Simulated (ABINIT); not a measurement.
# BAs (F-43m): G0W0 in ABINIT against the k mesh

Wanted: the cheapest k mesh that holds the gap of BAs (F-43m).

Program: ABINIT 10.8.3. Level of theory: LDA and many-body steps on it, plane waves. Results are calculated unless marked as measured.

Report form: the programs' logs are mostly left out.

## Step 1: Starting point

Symmetry: F-43m, No. 216, cubic system. The conventional cell has a = 4.777 Å, b = 4.777 Å, c = 4.777 Å, α = 90.00°, β = 90.00°, γ = 90.00°. Nearest to B lie 4 As at 2.07 Å. Nearest to As lie 4 B at 2.07 Å. Farther neighbours are not listed.

The cell and positions come from the Crystallography Open Database and are kept as given unless a step says otherwise.

## Step 2: Empty states on the mesh, 4×4×4 mesh, 98 bands

This step: ABINIT 10.8.3; DFT, LDA, plane waves, norm-conserving pseudopotentials.

The sums over transitions need many empty states on a uniform mesh; this step solves for them.

File run.abi:

```
acell 3*1.0 Angstrom
rprim 
  -0.000000000000 2.388500000000 2.388500000000
  2.388500000000 -0.000000000000 2.388500000000
  2.388500000000 2.388500000000 -0.000000000000
ntypat 2
znucl 5 33
natom 2
typat 1 2
xred 
  0.000000000000 0.000000000000 0.000000000000
  0.250000000000 0.250000000000 0.250000000000
pp_dirpath "pseudos"
pseudos "B.upf, As.upf"
ecut 34
ngkpt 4 4 4
nshiftk 1
shiftk 0 0 0
kptopt 1
chksymbreak 0
irdden 1
istwfk *1
nband 98
prtvol 0
optdriver 6
gwr_task "HDIAGO"
paral_kgb 0
occopt 1
indata_prefix "in"
outdata_prefix "out"
tmpdata_prefix "tmp"
```

On the command line:

```
$ OMP_NUM_THREADS=1 mpirun -n 4 abinit run.abi > log
```

Run time: 16 s. Hardware: 4 MPI ranks of Arm Neoverse V1, shared host; peak memory 0.92 GiB.

Numbers from this step:

```yaml
gap: 1.351 eV
k_of_the_valence_top: 0, 0, 0
k_of_the_conduction_bottom: 0.5, 0.5, 0
least_direct_gap: 3.265 eV
k_points_computed: 8
lowest_point_of_the_top_converged_band_above_the_valence_top: 104.1150 eV
```

On this mesh the gap is 1.351 eV.

The density comes from a self-consistent run that is not shown.

## Step 3: Empty states on the mesh, 2×2×2 mesh, 33 bands

Edit run.abi of step 2 so:

```diff
@@ -15,3 +15,3 @@
 ecut 34
-ngkpt 4 4 4
+ngkpt 2 2 2
 nshiftk 1
@@ -20,10 +20,10 @@
 chksymbreak 0
+iscf -2
 irdden 1
 istwfk *1
-nband 98
+nband 33
+nbdbuf 4
+tolwfr 1e-09
+nstep 60
 prtvol 0
-optdriver 6
-gwr_task "HDIAGO"
-paral_kgb 0
-occopt 1
 indata_prefix "in"
```

The job ended after 3.1 s (4 MPI ranks; peak memory 0.22 GiB).

Numbers from this step:

- gap: 1.352 eV
- k of the valence top: 0, 0, 0
- k of the conduction bottom: 0.5, 0.5, 0
- least direct gap: 3.265 eV
- k points computed: 3
- lowest point of the top converged band, above the valence top: 35.78 eV

On this mesh the gap is 1.352 eV.

## Step 4: Empty states on the mesh, 6×6×6 mesh, 33 bands

Edit run.abi of step 3 so:

```diff
@@ -15,3 +15,3 @@
 ecut 34
-ngkpt 2 2 2
+ngkpt 6 6 6
 nshiftk 1
```

The job ended after 6.8 s (4 MPI ranks; peak memory 0.25 GiB; 27 s of CPU time).

This step gave:

```
gap                                                           : 1.245 eV
k of the valence top                                          : 0, 0, 0
k of the conduction bottom                                    : 0.3333, 0.3333, 0
least direct gap                                              : 3.265 eV
k points computed                                             : 16
lowest point of the top converged band, above the valence top : 33.79 eV
```

On this mesh the gap is 1.245 eV.

## Step 5: Screening, 2×2×2 mesh, 29 bands, screening to 130.6 eV

The RPA dielectric matrix is built and inverted for each q.

This step: RPA screening on LDA, plane waves, norm-conserving pseudopotentials.

Edit run.abi of step 4 so:

```diff
@@ -15,3 +15,3 @@
 ecut 34
-ngkpt 6 6 6
+ngkpt 2 2 2
 nshiftk 1
@@ -20,10 +20,11 @@
 chksymbreak 0
-iscf -2
-irdden 1
 istwfk *1
-nband 33
-nbdbuf 4
-tolwfr 1e-09
-nstep 60
-prtvol 0
+occopt 1
+irdwfk 1
+optdriver 3
+nband 29
+ecuteps 4.8
+inclvkb 2
+awtr 1
+symchi 1
 indata_prefix "in"
```

The job ended after 2.3 s (4 MPI ranks; peak memory 0.08 GiB).

Numbers from this step:

| Property | Result |
| --- | --- |
| ε∞ with local fields, on this mesh, along the program's q direction | 29.92 |
| the same without local fields | 34.30 |
| plasma frequency | 30.18 eV |
| plane waves in the screening matrix | 89 |

Local fields lower ε∞ by 13 %. On a Γ-centred mesh this coarse the value itself is usually too large, while a short band sum pulls it down.

## Step 6: 2×2×2

This step: G0W0 on LDA, plane waves, norm-conserving pseudopotentials.

Edit run.abi of step 5 so:

```diff
@@ -23,8 +23,17 @@
 irdwfk 1
-optdriver 3
+optdriver 4
 nband 29
+gwcalctyp 0
+ecutsigx 34
+symsigma 1
+nkptgw 2
+kptgw 
+  0.0000000000 0.0000000000 0.0000000000
+  0.5000000000 0.5000000000 0.0000000000
+bdgw 
+  7 12
+  8 11
 ecuteps 4.8
-inclvkb 2
-awtr 1
-symchi 1
+irdscr 1
+ppmodel 1
 indata_prefix "in"
```

The job ended after 2.4 s (4 MPI ranks; peak memory 0.09 GiB; 9.3 s of CPU time).

Numbers from this step:

- G0W0 gap on the points computed: 2.190 eV
- starting gap on the mesh: 1.352 eV
- k of the valence top: 0, 0, 0
- k of the conduction bottom: 0.5, 0.5, 0
- Z at the valence top: 0.818
- Z at the conduction bottom: 0.834
- least direct G0W0 gap on the computed points: 4.134 eV

## Step 7: Screening, 4×4×4 mesh, 29 bands, screening to 130.6 eV

This step: RPA screening on LDA, plane waves, norm-conserving pseudopotentials.

Edit run.abi of step 6 so:

```diff
@@ -15,3 +15,3 @@
 ecut 34
-ngkpt 2 2 2
+ngkpt 4 4 4
 nshiftk 1
@@ -23,17 +23,8 @@
 irdwfk 1
-optdriver 4
+optdriver 3
 nband 29
-gwcalctyp 0
-ecutsigx 34
-symsigma 1
-nkptgw 2
-kptgw 
-  0.0000000000 0.0000000000 0.0000000000
-  0.5000000000 0.5000000000 0.0000000000
-bdgw 
-  7 12
-  8 11
 ecuteps 4.8
-irdscr 1
-ppmodel 1
+inclvkb 2
+awtr 1
+symchi 1
 indata_prefix "in"
```

Elapsed: 4.5 s, on 4 MPI ranks; peak memory 0.37 GiB.

Numbers from this step:

```
ε∞ with local fields, on this mesh, along the program's q direction : 14.08
the same without local fields                                       : 15.46
plasma frequency                                                    : 30.18 eV
plane waves in the screening matrix                                 : 89
```

## Step 8: 4×4×4

The self-energy is evaluated for the states that the input lists, and the levels follow from it, in one-shot runs by the linearised quasiparticle equation.

This step: G0W0 on LDA, plane waves, norm-conserving pseudopotentials.

Edit run.abi of step 7 so:

```diff
@@ -23,8 +23,17 @@
 irdwfk 1
-optdriver 3
+optdriver 4
 nband 29
+gwcalctyp 0
+ecutsigx 34
+symsigma 1
+nkptgw 2
+kptgw 
+  0.0000000000 0.0000000000 0.0000000000
+  0.5000000000 0.5000000000 0.0000000000
+bdgw 
+  7 12
+  8 11
 ecuteps 4.8
-inclvkb 2
-awtr 1
-symchi 1
+irdscr 1
+ppmodel 1
 indata_prefix "in"
```

Run time: 2.9 s. Hardware: 4 MPI ranks; peak memory 0.12 GiB.

Numbers from this step:

```yaml
g0w0_gap_on_the_points_computed: 2.255 eV
starting_gap_on_the_mesh: 1.351 eV
k_of_the_valence_top: 0, 0, 0
k_of_the_conduction_bottom: 0.5, 0.5, 0
z_at_the_valence_top: 0.807
z_at_the_conduction_bottom: 0.821
least_direct_g0w0_gap_on_the_computed_points: 4.120 eV
```

The gap on the mesh goes from 1.35 eV to 2.25 eV, a correction of +0.90 eV.

## Step 9: Screening, 6×6×6 mesh, 29 bands, screening to 130.6 eV

This step: RPA screening on LDA, plane waves, norm-conserving pseudopotentials.

Edit run.abi of step 8 so:

```diff
@@ -15,3 +15,3 @@
 ecut 34
-ngkpt 4 4 4
+ngkpt 6 6 6
 nshiftk 1
@@ -23,17 +23,8 @@
 irdwfk 1
-optdriver 4
+optdriver 3
 nband 29
-gwcalctyp 0
-ecutsigx 34
-symsigma 1
-nkptgw 2
-kptgw 
-  0.0000000000 0.0000000000 0.0000000000
-  0.5000000000 0.5000000000 0.0000000000
-bdgw 
-  7 12
-  8 11
 ecuteps 4.8
-irdscr 1
-ppmodel 1
+inclvkb 2
+awtr 1
+symchi 1
 indata_prefix "in"
```

Wall time 20 s (4 MPI ranks); peak memory 0.51 GiB.

Numbers from this step:

```yaml
eps_infinity_with_local_fields_on_this_mesh_along_the_program_s_q_direction: 10.56
the_same_without_local_fields: 11.61
plasma_frequency: 30.18 eV
plane_waves_in_the_screening_matrix: 89
```

## Step 10: 6×6×6

This step: G0W0 on LDA, plane waves, norm-conserving pseudopotentials.

Edit run.abi of step 9 so:

```diff
@@ -23,8 +23,17 @@
 irdwfk 1
-optdriver 3
+optdriver 4
 nband 29
+gwcalctyp 0
+ecutsigx 34
+symsigma 1
+nkptgw 2
+kptgw 
+  0.0000000000 0.0000000000 0.0000000000
+  0.3333333333 0.3333333333 0.0000000000
+bdgw 
+  7 12
+  8 11
 ecuteps 4.8
-inclvkb 2
-awtr 1
-symchi 1
+irdscr 1
+ppmodel 1
 indata_prefix "in"
```

It took 4.3 s on 4 MPI ranks; peak memory 0.4 GiB; 17 s of CPU time.

This step gave:

```
G0W0 gap on the points computed              : 2.115 eV
starting gap on the mesh                     : 1.245 eV
k of the valence top                         : 0, 0, 0
k of the conduction bottom                   : 0.3333, 0.3333, 0
least direct G0W0 gap on the computed points : 4.136 eV
```

Against the run before, the gap moves by −0.140 eV.

## Step 11: The runs together

Times are wall times on 4 MPI ranks of Arm Neoverse V1, shared host, good to a factor of about two. A run's time includes the screening step that it read.

```
  run   mesh  bands  screening cutoff (eV)  DFT gap (eV)  gap on the mesh (eV)  direct (eV)  ε∞ used   time
2×2×2  2×2×2     29                  130.6         1.352                 2.190        4.134    29.92  4.8 s
4×4×4  4×4×4     29                  130.6         1.351                 2.255        4.120    14.08  7.3 s
6×6×6  6×6×6     29                  130.6         1.245                 2.115        4.136    10.56   24 s
```

## Step 12: Summary of results

```json
{
 "2×2×2": "2.190 eV",
 "4×4×4": "2.255 eV",
 "6×6×6": "2.115 eV",
 "known limits": "not at the basis limit; exchange with frozen shells missing; no spin-orbit coupling; coarse k mesh"
}
```

**Reading.** The setting moved: k mesh. From 2×2×2 to 6×6×6 the gap moves by −0.08 eV, for 5.1 times the time, not steadily: it passes through 2.25 eV. The last step still moves it by −0.140 eV. Bands and screening cutoff are coupled, so a series along one setting does not show full convergence. Bands and cutoff are finite, so the gap is not at the basis limit. The miss can reach some tenths of an eV and take either sign; the mesh is an error of its own. In the G0W0 runs levels were corrected at 2 k points alone, so a gap called «on the mesh» is the least over those, and an edge elsewhere would be missed. The 2×2×2 mesh is coarse for this cell, which bears on the long-range parts of exchange and screening. The norm-conserving file of at least one element keeps a d shell over frozen s and p shells of the same row. Exchange with those shells is missing from the self-energy, an error of 0.3 to 0.9 eV in cases checked, whose sign depends on which edge lies on those atoms. The many-body steps are scalar-relativistic: spin-orbit coupling is not in them.

[Paths, hosts, dates, memory and timing lines, banners, echoed tables and standing remarks are left out of the program output.]

[Logs are printed without paths, hosts, clocks, repeated set-up lines and the standing remarks that a program may print on its own settings, such as how far it seeks lower states.]

[Runs of the session that timed out or met a known fault of the program may be left out.]

[Hosts, paths, dates, database ids (printed as entryN), source tags and the programs' standing remarks are cut or masked in the printed files.]

[G0W0 gaps are taken among the corrected bands and points alone; a level outside them can change the order at an edge.]

[Where the unnamed code stands beside ABINIT at settings called matched, ABINIT's density can come from a denser mesh and the files from another edition; pairs whose starting gaps differed by over 0.03 eV were left out, so agreement reads better than it is.]
